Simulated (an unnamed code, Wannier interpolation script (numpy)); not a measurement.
# Ag: Hall response under strain

How sensitive is the Hall response of Ag to the lattice?

Program: the unnamed code. Level of theory: PBEsol, plane waves, spinors with spin–orbit coupling; Wannier interpolation. Results are calculated unless marked as measured.

Most raw output is cut from this account.

**1. The starting structure**

It takes space group Fm-3m (No. 225, cubic). Conventional cell: a = 4.085 Å, b = 4.085 Å, c = 4.085 Å, α = 90.00°, β = 90.00°, γ = 90.00°. Nearest to Ag lie 12 Ag at 2.89 Å.

The cell is taken from the Crystallography Open Database. 

**2. Self-consistent run, the unnamed code**

Without spin–orbit coupling the spin Hall conductivity of a non-magnetic crystal vanishes, so the run uses two-component states. It also sets the energy scale for the windows of the Wannier step. A path through the zone is solved too, as a test for the model.

input.yaml

```yaml
crystal:
  lattice:
    - [0.0, 2.04275, 2.04275]
    - [2.04275, 0.0, 2.04275]
    - [2.04275, 2.04275, 0.0]
  atoms:
    - { symbol: Ag, position: [0.0, 0.0, 0.0] }
kpoints:
  mp_grid: { grid: [9, 9, 9] }
  band_path:
    path:
      - [0.0, 0.0, 0.0]
      - [0.5, 0.0, 0.5]
      - [0.625, 0.25, 0.625]
      - [0.375, 0.375, 0.75]
      - [0.0, 0.0, 0.0]
      - [0.5, 0.5, 0.5]
    npoints: 15
scf:
  occupations: { method: fermi_dirac, width: 0.05 }
  n_extra_bands: 9
  max_iter: 120
hamiltonian:
  xc: pbesol
magnetization:
  noncollinear: true
  spin_orbit: true
output:
  write_bands: true
  eigenvalues: true
checkpoint:
  write: ck
```

The run is started by

```
dft run input.yaml --threads 2 --pin off --max-ram 5120MiB --backend cpu --events-out ev --progress --plain --runs-dir out
```

The job ended after 2.6 s (2 threads of Arm Neoverse V2, shared host; peak memory 0.32 GiB; 4.9 s of CPU time).

Read from the output:

- Fermi energy: 17.44 eV

The run, held to time reversal, converged; its Fermi energy lies at 17.44 eV on this program's zero.

**3. The Wannier set**

The dense sums are done on a tight-binding model made from this coarse mesh. The frozen window covers the Fermi energy, where the model has to be best; the outer window reaches high to give the trial orbitals states to project on.

Trial orbitals: Ag 5s, Ag 5p and Ag 4d (18 spinor functions). The windows are counted from the Fermi energy of the run before: outer to 37.6 eV above it, frozen to 3.0 eV.

input.yaml, the sections that differ from step 2:

```yaml
kpoints:
  mp_grid: { grid: [9, 9, 9] }
checkpoint:
  read: ck
output:
  wannier:
    kmesh: [6, 6, 6]
    projections:
      - { species: Ag, l: s, shell: 5 }
      - { species: Ag, l: p, shell: 5 }
      - { species: Ag, l: d, shell: 4 }
    seedname: w
    disentanglement: { window: [9.18, 55.0], frozen_window: [9.18, 20.44] }
# crystal, scf, hamiltonian, magnetization: as in step 2
```

Run time: 8.2 s. Hardware: 2 threads; peak memory 0.55 GiB; 14 s of CPU time.

The run wrote the overlaps, projections and energies for the next step.

**4. Interpolation on dense meshes**

The spin Berry curvature peaks sharply where spin–orbit coupling splits states near the Fermi energy, so the sum is repeated on finer meshes, and a temperature smooths the occupation step.

A script picks the subspace from the projections, lowers the spread by a short descent, and takes spin and orbital operators from the orthonormalised projections. Pairs of states closer than 0.02 eV are damped in the spin and orbital sums (the key broadening serves the optics alone). Meshes are rounded to multiples of the Wannier mesh, and the results are averaged over the point group, which imposes its zeros and equalities. The tops of the windows are set anew from the energies on the Wannier mesh. The key l_leaves_out drops the listed p shells from the orbital operator. 

berry.in

```
seed = w
model = projections
fermi_energy = 17.44141
temperature = 300
threads = 2
electrons = 11
meshes = 36 36 36  72 72 72  108 108 108
reduce_mesh = true
outer_window = 9.18 51.52
frozen_window = 9.18 20.44
subspace_iterations = 15
spread_steps = 150
start = atomic
l_leaves_out = 2  # p shells of the metals
broadening = 0.05
bands_file = bands.tsv
path = 0 0 0  0.5 0 0.5  0.625 0.25 0.625  0.375 0.375 0.75  0 0 0  0.5 0.5 0.5
check_window = 1.5
```

The run is started by

```
python berry.py berry.in
```

It took 32 s on 2 threads; peak memory 0.33 GiB.

The model's Fermi energy had to move by over 0.25 eV to hold the electrons, so its sums are not taken as properties.

Numbers from this step:

```yaml
least_singular_value_of_the_projections: 0.08880
miss_along_the_path_near_the_fermi_energy_r_m_s: 0.03548 eV
miss_along_the_path_near_the_fermi_energy_largest: 0.08265 eV
```

**5. The state with spin–orbit coupling, the unnamed code**

The cell is changed (axial strain +0.080, counted from the unstrained cell), and the chain is run anew.

The cell differs from the one that the last finished run ended in (a 2.889 → 2.955 Å, b 2.889 → 2.955 Å, c 2.889 → 2.780 Å, α 60.0 → 61.9°, β 60.0 → 61.9°, γ 60.0 → 56.1°).

input.yaml, the sections that differ from step 3:

```yaml
crystal:
  lattice:
    - [0.0, 1.9656371, 2.20617]
    - [1.9656371, 0.0, 2.20617]
    - [1.9656371, 1.9656371, 0.0]
  atoms:
    - { symbol: Ag, position: [0.0, 0.0, 0.0] }
kpoints:
  mp_grid: { grid: [9, 9, 9] }
  band_path:
    path:
      - [0.0, 0.0, 0.0]
      - [0.0, 0.5, 0.5]
      - [0.25, 0.75, 0.5]
      - [0.0, 0.5, 0.0]
      - [0.0, 0.0, 0.0]
      - [0.5, 0.5, 0.0]
    npoints: 15
output:
  write_bands: true
  eigenvalues: true
checkpoint:
  write: ck
# scf, hamiltonian, magnetization: as in step 3
```

The run is started by

```
dft run input.yaml --threads 2 --pin off --max-ram 5120MiB --backend cpu --events-out ev --progress --plain --runs-dir out
```

Wall time 4.2 s (2 threads); peak memory 0.34 GiB; 8.1 s of CPU time.

Read from the output:

| Property | Result |
| --- | --- |
| Fermi energy | 17.47 eV |

The run, held to time reversal, converged; its Fermi energy lies at 17.47 eV on this program's zero.

**6. The Wannier set**

The Wannier step is made anew for this run.

Trial orbitals: Ag 5s, Ag 5p and Ag 4d (18 spinor functions). The windows are counted from the Fermi energy of the run before: outer to 37.6 eV above it, frozen to 3.0 eV.

input.yaml, the sections that differ from step 5:

```yaml
kpoints:
  mp_grid: { grid: [9, 9, 9] }
checkpoint:
  read: ck
output:
  wannier:
    kmesh: [6, 6, 6]
    projections:
      - { species: Ag, l: s, shell: 5 }
      - { species: Ag, l: p, shell: 5 }
      - { species: Ag, l: d, shell: 4 }
    seedname: w
    disentanglement: { window: [9.18, 55.03], frozen_window: [9.18, 20.47] }
# crystal, scf, hamiltonian, magnetization: as in step 5
```

Elapsed: 12 s, on 2 threads; peak memory 0.59 GiB.

The run wrote the overlaps, projections and energies for the next step.

**7. Sums over the zone**

The script again builds its own model from the overlaps and sums it.

berry.in

```
seed = w
model = projections
fermi_energy = 17.47243
temperature = 300
threads = 2
electrons = 11
meshes = 30 30 30  60 60 60  90 90 90
reduce_mesh = true
outer_window = 9.18 53.17
frozen_window = 9.18 20.47
subspace_iterations = 15
spread_steps = 150
start = atomic
broadening = 0.1
bands_file = bands.tsv
path = 0 0 0  0 0.5 0.5  0.25 0.75 0.5  -0 0.5 0  0 0 0  0.5 0.5 0
check_window = 1.5
```

The run is started by

```
python berry.py berry.in
```

Run time: 34 s. Hardware: 2 threads; peak memory 0.39 GiB; 64 s of CPU time.

The model's Fermi energy had to move by over 0.25 eV to hold the electrons, so its sums are not taken as properties.

Read from the output:

```yaml
least_singular_value_of_the_projections: 0.08429
miss_along_the_path_near_the_fermi_energy_r_m_s: 0.01916 eV
miss_along_the_path_near_the_fermi_energy_largest: 0.04113 eV
```

**8. Self-consistent run, the unnamed code**

The cell is changed (volume strain -0.030, counted from the unstrained cell), and the chain is run anew.

The cell differs from the one that the last finished run ended in (a 2.955 → 2.860 Å, b 2.955 → 2.860 Å, c 2.780 → 2.860 Å, α 61.9 → 60.0°, β 61.9 → 60.0°, γ 56.1 → 60.0°).

input.yaml, the sections that differ from step 6:

```yaml
crystal:
  lattice:
    - [0.0, 2.02211475, 2.02211475]
    - [2.02211475, 0.0, 2.02211475]
    - [2.02211475, 2.02211475, 0.0]
  atoms:
    - { symbol: Ag, position: [0.0, 0.0, 0.0] }
kpoints:
  mp_grid: { grid: [9, 9, 9] }
  band_path:
    path:
      - [0.0, 0.0, 0.0]
      - [0.5, 0.0, 0.5]
      - [0.625, 0.25, 0.625]
      - [0.375, 0.375, 0.75]
      - [0.0, 0.0, 0.0]
      - [0.5, 0.5, 0.5]
    npoints: 15
output:
  write_bands: true
  eigenvalues: true
checkpoint:
  write: ck
# scf, hamiltonian, magnetization: as in step 6
```

The run is started by

```
dft run input.yaml --threads 2 --pin off --max-ram 5120MiB --backend cpu --events-out ev --progress --plain --runs-dir out
```

The job ended after 2.6 s (2 threads; peak memory 0.32 GiB; 4.9 s of CPU time).

Numbers from this step:

```
Fermi energy : 18.12 eV
```

The run, held to time reversal, converged; its Fermi energy lies at 18.12 eV on this program's zero.

**9. The Wannier set**

Trial orbitals: Ag 5s, Ag 5p and Ag 4d (18 spinor functions). The windows are counted from the Fermi energy of the run before: outer to 38.3 eV above it, frozen to 3.0 eV.

input.yaml, the sections that differ from step 8:

```yaml
kpoints:
  mp_grid: { grid: [9, 9, 9] }
checkpoint:
  read: ck
output:
  wannier:
    kmesh: [6, 6, 6]
    projections:
      - { species: Ag, l: s, shell: 5 }
      - { species: Ag, l: p, shell: 5 }
      - { species: Ag, l: d, shell: 4 }
    seedname: w
    disentanglement: { window: [9.66, 56.45], frozen_window: [9.66, 21.12] }
# crystal, scf, hamiltonian, magnetization: as in step 8
```

The job ended after 8 s (2 threads; peak memory 0.56 GiB).

The run wrote the overlaps, projections and energies for the next step.

**10. Berry-phase sums**

berry.in

```
seed = w
model = projections
fermi_energy = 18.12139
temperature = 300
threads = 2
electrons = 11
meshes = 36 36 36  72 72 72  108 108 108
reduce_mesh = true
outer_window = 9.66 52.91
frozen_window = 9.66 21.12
subspace_iterations = 15
spread_steps = 150
start = atomic
l_leaves_out = 2  # p shells of the metals
broadening = 0.05
bands_file = bands.tsv
path = 0 0 0  0.5 0 0.5  0.625 0.25 0.625  0.375 0.375 0.75  0 0 0  0.5 0.5 0.5
check_window = 1.5
```

The run is started by

```
python berry.py berry.in
```

The job ended after 32 s (2 threads; peak memory 0.33 GiB; 60 s of CPU time).

Counting electrons on the dense mesh moves the Fermi energy by -219 meV from the typed one; the mesh and smearing of the self-consistent run and the miss of the model all enter. All sums of the script use the moved value.

The model follows the run's bands within 1.5 eV of the Fermi energy to 37 meV r.m.s. and 83 meV at worst, inside the 50 and 400 meV that were set as limits.

On the meshes from coarse to fine the spin Hall component z:xy at 300 K reads 61, 62 and 62 (hbar/e) S/cm. The last step changes it by under 1 %, so at the Fermi energy the sum has settled for this model.

**11. What came out**

| Quantity | Value |
| --- | --- |
| comparison | none obtained |

Fewer than two runs gave values that stand (unstrained: the model's Fermi energy moved too far and axial strain +0.080: the model's Fermi energy moved too far), so the series gives no comparison.

[Logs and program files are shortened in this print: banners, set-up blocks, solver, clock and traceback lines can be left out without a mark of their own.]

[Logs are printed without paths, hosts, clocks, repeated set-up lines and the standing remarks that a program may print on its own settings, such as how far it seeks lower states.]

[Hosts, paths, dates, database ids (printed as entryN), source tags and the programs' standing remarks are cut or masked in the printed files.]

[Where a cell is said to come from a database of computed structures, the database is the Materials Project.]

[Lattice constants of own cells that a recipe calls measured were typed without a cited source.]
